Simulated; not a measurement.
## Pnnm (COD entry) AlH3, size series (192 atoms): a reference run and its variants

The cell holds 192 atoms: 48 Al and 144 H. Cell: a = 10.761 Å, b = 14.711 Å, c = 11.550 Å, α = 90.0°, β = 90.0°, γ = 90.0°. It derives from AlH3 (Pnnm, COD entry), repeated 2×2×2. Pnnm (COD entry) AlH3 (cell 5.381, 7.356, 5.775, 90, 90, 90), 2 x 2 x 2 conventional cells; ideal positions.

Geometry: as built.

Reference run: Kohn-Sham DFT, PBE, PAW (set soft_2), plane waves, cutoff 420 eV, Γ point, fermi-dirac smearing of 0.05 eV.

* r.m.s. force component: 0.3668 eV/Å
* pressure: 0.2511 GPa
* gap (highest filled to lowest empty level): 3.085 eV
* SCF cycles: 7
* time: 19 s on 4 threads of Arm Neoverse V2, shared host

Q: Estimate how much each variant changes the results, and its time and memory.
- functional PBE0
- support functions medium
- r2SCAN+rVV10 (500 eV)
- functional r2SCAN (500 eV)
- k-mesh 2×2×2
- cutoff 250 eV
- accuracy high
- spin polarised
- crystal.symmetry.detect = false

Each row is set against the plane-wave reference (Kohn-Sham DFT, PBE, PAW (set soft_2), plane waves; r.m.s. force component 0.367 eV/Å). Energies are set beside the reference only for runs with its functional, potentials and electron count. The program adds a Pulay correction for the finite basis to its stress, so pressure follows the cutoff otherwise than in a code without one. Times are for 4 threads of Arm Neoverse V2, shared host. The reference's time includes grids, which some other runs skip.

```
                            run  Δ force, r.m.s. (meV/Å)  share of r.m.s. force (%)  Δ energy (meV/atom)  Δ pressure (GPa)  Δ gap (eV)  cycles     time  host memory (GiB)
                      reference                        -                          -                    -                 -           -       7     19 s                1.9
                functional PBE0                     35.5                       9.69                    -             -1.70        1.83      13  3.5 min                5.0
       support functions medium                    0.553                      0.151                -1.84           -0.0067     -1.0e-4      10     66 s                2.0
          r2SCAN+rVV10 (500 eV)                     47.1                       12.8                    -             -2.23       0.529       7     62 s                5.7
     functional r2SCAN (500 eV)                     55.3                       15.1                    -             -1.94       0.557       7     35 s                4.4
                   k-mesh 2×2×2                     7.37                       2.01                -4.17           -0.0639     -0.0484       7  2.6 min                6.6
                  cutoff 250 eV                     28.3                       7.72                 66.3             0.689     -0.0103       7      9 s                1.1
                  accuracy high                    0.003                     7.0e-4                    0                 0           0       8     18 s                2.1
               spin polarised §                    0.001                     4.0e-4                    0                 0           0      11     23 s                3.0
crystal.symmetry.detect = false                    0.002                     6.0e-4                    -                 0           0       7     18 s                1.9
```

§ No starting moments were typed, so this run doesn't test for magnetism.

Spin polarised had no effect here: forces stay within 0.002 meV/Å and the energy within 0.002 meV/atom. Among the changes of functional, dispersion, potentials or spin set against this reference that can be judged, functional r2SCAN (500 eV) moves the forces most, by 55 meV/Å r.m.s. (15 %). Left aside, for changing more than the model or being in doubt: spin polarised (0.001 meV/Å). Among numerical settings that move the forces the force difference runs from 0.002 meV/Å (crystal.symmetry.detect = false) to 28 meV/Å (cutoff 250 eV). The tighter setting k-mesh 2×2×2 moves forces by 2.0 %, so the reference isn't converged in that respect. At 192 atoms the run with support functions medium takes roughly 3.6 times the time of plane waves (whose run also made extra analyses, so the like-for-like ratio is larger), in 10 SCF cycles against 7. Differences between support functions and plane waves include what basis error the plane-wave run still has. The gap changes by +1.83 eV with PBE0. 

[Logs are printed without paths, hosts, clocks, repeated set-up lines and the standing remarks that a program may print on its own settings, such as how far it seeks lower states.]

[Hosts, paths, dates, database ids (printed as entryN), source tags and the programs' standing remarks are cut or masked in the printed files.]
